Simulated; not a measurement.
# The substitutional impurity La_Ga in GaN (P6_3mc) at charge 0, part 2 of 2

Aim: the structure, spin and electronic states of La_Ga in GaN (P6_3mc) with charge 0. The model is a cell of 72 host atoms with 1 Ga taken out and 1 La put in.

Plane-wave PAW DFT, r2SCAN; relaxation and single points of a defect supercell.

So far: The structure; Relaxation, r2SCAN.

**3. Single point**

Level of this step: plane-wave PAW DFT, r2SCAN; single point of a neutral defect supercell on the structure relaxed with r2SCAN; PAW set soft_1.

Defect states can disperse in a cell of this size, so the energy is taken again at a 2×2×2 shifted mesh, on the relaxed structure. This run also reports how far each state near the gap is spread.

The sampling is now a 2×2×2 shifted mesh.

q0.point/input.yaml

```yaml
crystal:
  checkpoint: "../q0.relax.run"
  host: checkpoint
basis:
  ecutwfc: 500
  xc_grid: 2
hamiltonian:
  xc: r2scan
  pseudopotentials: { kind: paw, paw: { folder: soft_1 } }
kpoints:
  mp_grid: { grid: [2, 2, 2], shift: [0.5, 0.5, 0.5] }
scf:
  occupations: { method: fermi_dirac, width: 0.01 }
  max_iter: 100
output:
  forces: true
  eigenvalues: true
  charged_corrections:
    epsilon: [5.83, 5.83, 6.02]
    static_epsilon: [10.1, 10.1, 11.19]
    defect_position: [0.444444, 0.555556, 0.499553]
  eigenstates: { localisation: true }
  populations: true
  band_densities: [{ bands: [v1, v1] }, { bands: [c1, c1] }]
  write_density: true
  write_potential: true
  volumetric_format: npy
checkpoint:
  read: "../q0.relax.run"
  write: "../q0.point.run"
  compress: false
  write_wavefunctions: false
  write_every: 100000
```

Run with:

```console
$ dft run input.yaml --threads 4 --pin off --max-ram 15073MiB --backend cpu --events-out ev --progress --plain --runs-dir out
```

Numbers of over 12 decimals in the logs are rounded to 6 here.

The program printed:

```text
[...]
crystal.checkpoint: the structure is that of <dir>, a `relax` run, at its step 9: its result, under r2scan at a charge of 0 e; 72 atoms read, 0 with a starting moment; crystal.structure_sha256 for this input is
La: projections on atomic orbitals take those of the free atom [Kr 4d10] 4f0 5s2 5p6 5d1 6s2, of charge +0.00 (hamiltonian.pseudopotentials.projection_atoms); the dataset's partial waves leave at most 1.9e-5 of an orbital's norm unspanned inside its sphere
[...]
Crystal: 72 atoms, lattice volume = 818.845 Å³
Basis set: ecut = 500 eV, 20899 PW (Γ), exchange–correlation on 144×144×160 points (8 copies of the dense FFT grid, shifted against one another)
Bands: 395, of which v1, the nominal top of the filled ones, is band 323 counted from 1 (322 counted from 0)
Symmetry: 1 space group operations
[...]
k-points: 4 of 8 (time reversal used)
[...]
SCF iter   7: F=-152823.843769 eV  HF=-152823.843769 eV  |F-HF|=2.91e-9  |Δ(HF+E_count)|=   2.72e-8  Δρ=3.48e-6  dr2=7.44e-8  dr2_τ=8.45e-9  ethr=1.55e-11  ⟨swp⟩=7.0  Hψ=11351  notcnv=0
SCF 1 converged in 7 iterations: F = -152823.843769 eV  dr2 = 7.44e-8
[...]
SCF converged after 7 iterations
Free energy (F): -152823.843769 eV
[...]
Internal energy: -152823.843769 eV  (E = F + TS)
E sigma→0 (E₀):  -152823.843769 eV
Fermi energy:    11.420025 eV
[...]
--- Forces (eV/Å), atoms counted from 1 ---
  atom   1  Ga    -0.01446575    -0.00081132     0.00252853
  atom   2  Ga     0.02370437     0.04245930     0.00245121
  [... 7 atoms left out ...]
  atom  10  Ga    -0.01117934     0.00347262     0.02336723
  atom  11  N      0.07981338    -0.09262328     0.06461601
  [... 22 atoms left out ...]
  atom  34  La    -0.16893255     0.09785547    -0.12176367
  atom  35  N      0.05341624    -0.02308722    -0.01022088
  atom  36  N     -0.01521680     0.01158507     0.01816893
  [... 3 atoms left out ...]
  atom  40  N     -0.00628104     0.00164892     0.04623143
  [... 1 atom left out ...]
  atom  42  Ga    -0.00916192     0.00407026     0.02489539
  atom  43  N      0.12314345    -0.02770876     0.06139574
  [... 22 atoms left out ...]
  atom  66  Ga    -0.03024689    -0.05036867     0.00186156
  [... 6 atoms left out ...]
  max |Σ_I F_I| component: 3.37e-3 eV/Å
--- Band table (eV) ---
[...]
[... further k-points left out ...]
--- Löwdin populations: 72 sites ---
  site symbol       q [e]
     0     Ga     12.1473
     1     Ga     12.1621
  [... 7 atoms left out ...]
     9     Ga     12.1611
    10      N      5.7443
  [... 22 atoms left out ...]
    33     La     10.3581
    34      N      5.7393
    35      N      5.8112
  [... 3 atoms left out ...]
    39      N      5.7555
  [... 1 atom left out ...]
    41     Ga     12.1611
    42      N      5.7443
  [... 22 atoms left out ...]
    65     Ga     12.1621
  [... 6 atoms left out ...]
  spilling = 0.001753 (of n_electrons = 646.000000)
--- Band densities, each state counted as filled ---
  window                                       electrons  max residual (eV)  cut levels
  bands: [v1, v1]                               2.000000            6.4e-10           0
  bands: [c1, c1]                               2.000000             3.6e-5           0
```

Wall time 3.4 min (4 threads of Arm Neoverse V1, shared host); peak memory 7.2 GiB.

Under r2SCAN at a 2×2×2 shifted mesh the largest force component on this structure is 0.17 eV/Å, so it isn't at rest in these settings.

States next to the filling edge at the first k-point, on the run's own zero (eigenstates.tsv). The participation number counts the atoms that a state is spread over, of 72; bands count from 0.

| spin | band | energy (eV) | occupation | participation | largest share on | share |
| --- | --- | --- | --- | --- | --- | --- |
| both | 317 | 9.271 | 2.00 | 35.3 | N11 | 0.07 |
| both | 318 | 9.379 | 2.00 | 42.1 | N40 | 0.05 |
| both | 319 | 9.437 | 2.00 | 34.1 | N40 | 0.07 |
| both | 320 | 9.516 | 2.00 | 13.8 | N40 | 0.19 |
| both | 321 | 9.787 | 2.00 | 11.4 | N40 | 0.16 |
| both | 322 | 9.847 | 2.00 | 9.7 | N11 | 0.18 |
| both | 323 | 13.598 | 0.00 | 61.7 | La34 | 0.05 |
| both | 324 | 14.259 | 0.00 | 27.1 | La34 | 0.15 |
| both | 325 | 14.307 | 0.00 | 34.9 | La34 | 0.12 |
| both | 326 | 14.545 | 0.00 | 29.7 | La34 | 0.15 |
| both | 327 | 14.574 | 0.00 | 30.1 | La34 | 0.15 |

Under r2SCAN at the first k-point of a 2×2×2 shifted mesh, the highest filled state is spread over 10 of 72 atoms, and the lowest empty one, 3.75 eV above it, is spread over 62 of 72 atoms.

Valence electrons by atom (Löwdin), nearest atoms first, with the excess over far atoms of the same element, which can also hold differences between inequivalent host sites (the log counts sites from 0):

| atom | distance from the centre (Å) | electrons | excess |
| --- | --- | --- | --- |
| La34 | 0.04 | 10.358 | - |
| N11 | 2.25 | 5.744 | -0.078 |
| N43 | 2.26 | 5.744 | -0.078 |
| N35 | 2.27 | 5.739 | -0.083 |
| N40 | 2.34 | 5.756 | -0.067 |
| N36 | 3.18 | 5.811 | -0.011 |
| Ga2 | 3.23 | 12.162 | 0.017 |
| Ga10 | 3.23 | 12.161 | 0.016 |

Smooth density of the highest filled band in the ac plane at fractional y = 0.556, through the centre, with atoms of Ga and N and La within 0.45 Å of it.

Values in Å⁻³, 13 rows by 16 columns, each cell a mean:
```
0.00 0.00 0.00 0.00 0.00 0.00 0.00 0.00 0.00 0.00 0.00 0.00 0.00 0.00 0.00 0.00
0.00 0.00 0.00 0.00 0.00 0.00 0.00 0.00 0.00 0.00 0.00 0.00 0.00 0.00 0.00 0.00
0.00 0.00 0.00 0.00 0.00 0.00 0.03 0.06 0.01 0.00 0.00 0.00 0.00 0.00 0.00 0.00
0.00 0.00 0.00 0.00 0.00 0.00 0.04 0.13 0.01 0.00 0.00 0.00 0.00 0.00 0.00 0.00
0.00 0.00 0.00 0.00 0.00 0.00 0.03 0.05 0.01 0.00 0.00 0.00 0.00 0.00 0.00 0.00
0.00 0.00 0.00 0.00 0.00 0.01 0.03 0.01 0.02 0.00 0.00 0.00 0.00 0.00 0.00 0.00
0.00 0.01 0.00 0.00 0.00 0.01 0.03 0.02 0.01 0.01 0.01 0.00 0.01 0.01 0.00 0.00
0.00 0.00 0.00 0.00 0.01 0.01 0.02 0.03 0.01 0.02 0.01 0.00 0.00 0.00 0.00 0.00
0.00 0.00 0.00 0.00 0.00 0.00 0.00 0.00 0.00 0.00 0.00 0.00 0.00 0.00 0.00 0.00
0.00 0.00 0.00 0.00 0.00 0.00 0.01 0.01 0.00 0.00 0.00 0.00 0.01 0.00 0.00 0.00
0.00 0.01 0.01 0.00 0.00 0.00 0.02 0.02 0.01 0.00 0.00 0.01 0.02 0.01 0.00 0.00
0.00 0.00 0.00 0.00 0.00 0.00 0.00 0.00 0.00 0.00 0.00 0.00 0.00 0.00 0.00 0.00
0.00 0.00 0.00 0.00 0.00 0.00 0.00 0.00 0.00 0.00 0.00 0.00 0.00 0.00 0.00 0.00
```
Columns run along a (9.5 Å), rows up along c (10.4 Å). Atoms in or near the plane, at fractional coordinates: Ga at (0.11, 0.50), N at (0.11, 0.19), Ga at (0.11, 0.00), N at (0.11, 0.69), La at (0.45, 0.50), N at (0.45, 0.19), Ga at (0.44, 0.00), N at (0.44, 0.73), Ga at (0.78, 0.50), N at (0.78, 0.19), Ga at (0.78, 0.00), N at (0.78, 0.69).

Smooth density of the lowest empty band in the ac plane at fractional y = 0.556, through the centre, with atoms of Ga and N and La within 0.45 Å of it.

Values in units of 1e-2 Å⁻³, 13 rows by 16 columns, each cell a mean:
```
 0.1  0.1  0.1  0.1  0.1  0.1  0.1  0.1  0.1  0.1  0.1  0.1  0.1  0.1  0.1  0.1
 0.1  0.2  0.2  0.1  0.1  0.0  0.0  0.0  0.0  0.0  0.1  0.1  0.2  0.2  0.1  0.1
 0.2  0.1  0.1  0.2  0.3  0.1  0.3  0.7  0.1  0.2  0.3  0.1  0.1  0.1  0.4  0.5
 0.2  1.7  1.9  0.2  0.2  0.1  0.9  1.7  0.3  0.2  0.2  0.6  2.2  0.9  0.2  0.4
 0.1  1.5  1.6  0.2  0.3  0.2  0.1  0.3  0.1  0.3  0.2  0.5  2.0  0.7  0.1  0.2
 0.2  0.2  0.3  0.5  0.5  0.3  0.7  2.4  0.1  0.4  0.5  0.4  0.2  0.2  0.2  0.2
 0.1 -0.2  0.0  0.4  0.2  0.1  1.9  3.9  0.7  0.1  0.3  0.3 -0.4  0.0  0.1  0.1
 0.0  0.2  0.2  0.1  0.1  0.0  0.2  0.5  0.1  0.1  0.1  0.1  0.2  0.1  0.0  0.1
 0.1  0.1  0.1  0.2  0.2  0.2  0.2  0.2  0.2  0.3  0.2  0.1  0.1  0.1  0.2  0.2
 0.1  0.4  0.3  0.1  0.4  0.2  0.4  0.9  0.2  0.3  0.3  0.1  0.5  0.2  0.2  0.3
 0.2  1.8  1.5  0.1  0.2  0.1  1.5  2.9  0.5  0.1  0.1  0.4  2.1  1.1  0.1  0.1
 0.1  0.3  0.2  0.1  0.2  0.2  0.2  0.3  0.2  0.2  0.1  0.1  0.3  0.2  0.1  0.2
 0.2 -0.1  0.0  0.2  0.1  0.2  0.2 -0.3  0.4  0.2  0.1  0.2 -0.2  0.2  0.2  0.1
```
Columns run along a (9.5 Å), rows up along c (10.4 Å). Atoms in or near the plane, at fractional coordinates: Ga at (0.11, 0.50), N at (0.11, 0.19), Ga at (0.11, 0.00), N at (0.11, 0.69), La at (0.45, 0.50), N at (0.45, 0.19), Ga at (0.44, 0.00), N at (0.44, 0.73), Ga at (0.78, 0.50), N at (0.78, 0.19), Ga at (0.78, 0.00), N at (0.78, 0.69).

Valence density in the ac plane at fractional y = 0.556, through the centre, with atoms of Ga and N and La within 0.45 Å of it. It is the smooth field of the valence electrons, not physical close to the nuclei.

Ten steps, logarithmic in the rise over the least value, from '0' (0 e/Å³) to '9' (32 e/Å³), each cell a mean:
```
137852111137852111137862111
112211111112211111112221111
000000000000000000000000011
000000000000000000000000000
000000000112221000000000000
112221111134442111112221111
134442111135542111134442111
135542100124432000135542100
123431000012211000123431000
012211000012221000012221000
024531000133332100014531000
159962000233333200138973101
147852111233433111137862111
112311111123332111112321111
000000000001110000000000011
000000000000000000000000000
000000000000000000000000000
112221111112321111112221111
134442111134542111134442111
135542100134542100134542100
124431000123431000123432000
012221000012210000012221000
024531000024531000024531000
148962111148962111148972100
```
Columns run along a (9.5 Å), rows up along c (10.4 Å). Atoms in or near the plane, at fractional coordinates: Ga at (0.11, 0.50), N at (0.11, 0.19), Ga at (0.11, 0.00), N at (0.11, 0.69), La at (0.45, 0.50), N at (0.45, 0.19), Ga at (0.44, 0.00), N at (0.44, 0.73), Ga at (0.78, 0.50), N at (0.78, 0.19), Ga at (0.78, 0.00), N at (0.78, 0.69).

From the caveats of place-levels on the r2SCAN run of this state at a 2×2×2 shifted mesh, each cut to its opening words:

- charge 0: its displacements don't fall off away from the defect: farther atoms stand 0.023 Å off the host's places

**4. What came out**

```
charge                                                                 : 0
total moment                                                           : none, the run has no spin polarisation
energy gained in the first finished relaxation of this state as set up : 8.63 eV, from the randomly displaced start
largest displacement from the ideal sites                              : 0.38 Å
neighbours of La34                                                     : N 2.26, N 2.28, N 2.28, N 2.30, N 3.21, Ga 3.21, Ga 3.22, Ga 3.23, Ga 3.23, Ga 3.25, Ga 3.25, Ga 3.25, Ga 3.26, Ga 3.26 Å
move of La34 off its site                                              : 0.04 Å
highest filled state at the first k-point                              : spread over 10 of 72 atoms
lowest empty state at the first k-point                                : 3.75 eV above it, spread over 62 of 72 atoms
```

In words: At charge 0 the cell relaxes by 8.63 eV from its start (a figure that depends in part on that start) in its first finished relaxation; after the last one (r2SCAN) atoms stand up to 0.38 Å from the ideal sites; at the first k-point the highest filled state is spread over 10 of 72 atoms and the lowest empty one lies 3.75 eV above it. place-levels (r2SCAN) holds charge 0 at 0 μB, and puts (+1/0) at -0.12 eV (with band filling) and (0/−1) at 2.37 eV (with band filling) above the valence top, with a gap of 2.35 eV. The energy fell by 8.630 eV from the randomly displaced start; against the sites as typed, N40 ends farthest off, by 0.38 Å, once the mean shift is taken out. Keep in mind: r2SCAN makes the gap too small and tends to spread out bound carriers; spin–orbit coupling, which can matter with heavy atoms, is left out; force components of up to 0.17 eV/Å remain in a run at the final settings.

[Logs are printed without paths, hosts, clocks, repeated set-up lines and the standing remarks that a program may print on its own settings, such as how far it seeks lower states.]

[Hosts, paths, dates, database ids (printed as entryN), source tags and the programs' standing remarks are cut or masked in the printed files.]

[A defect's name tells the site on which it was built; relaxed atoms can leave that site.]

[For some hosts the program warned that the k-mesh of the response run may be too coarse for force constants and the static dielectric constant; such warnings are not shown here.]
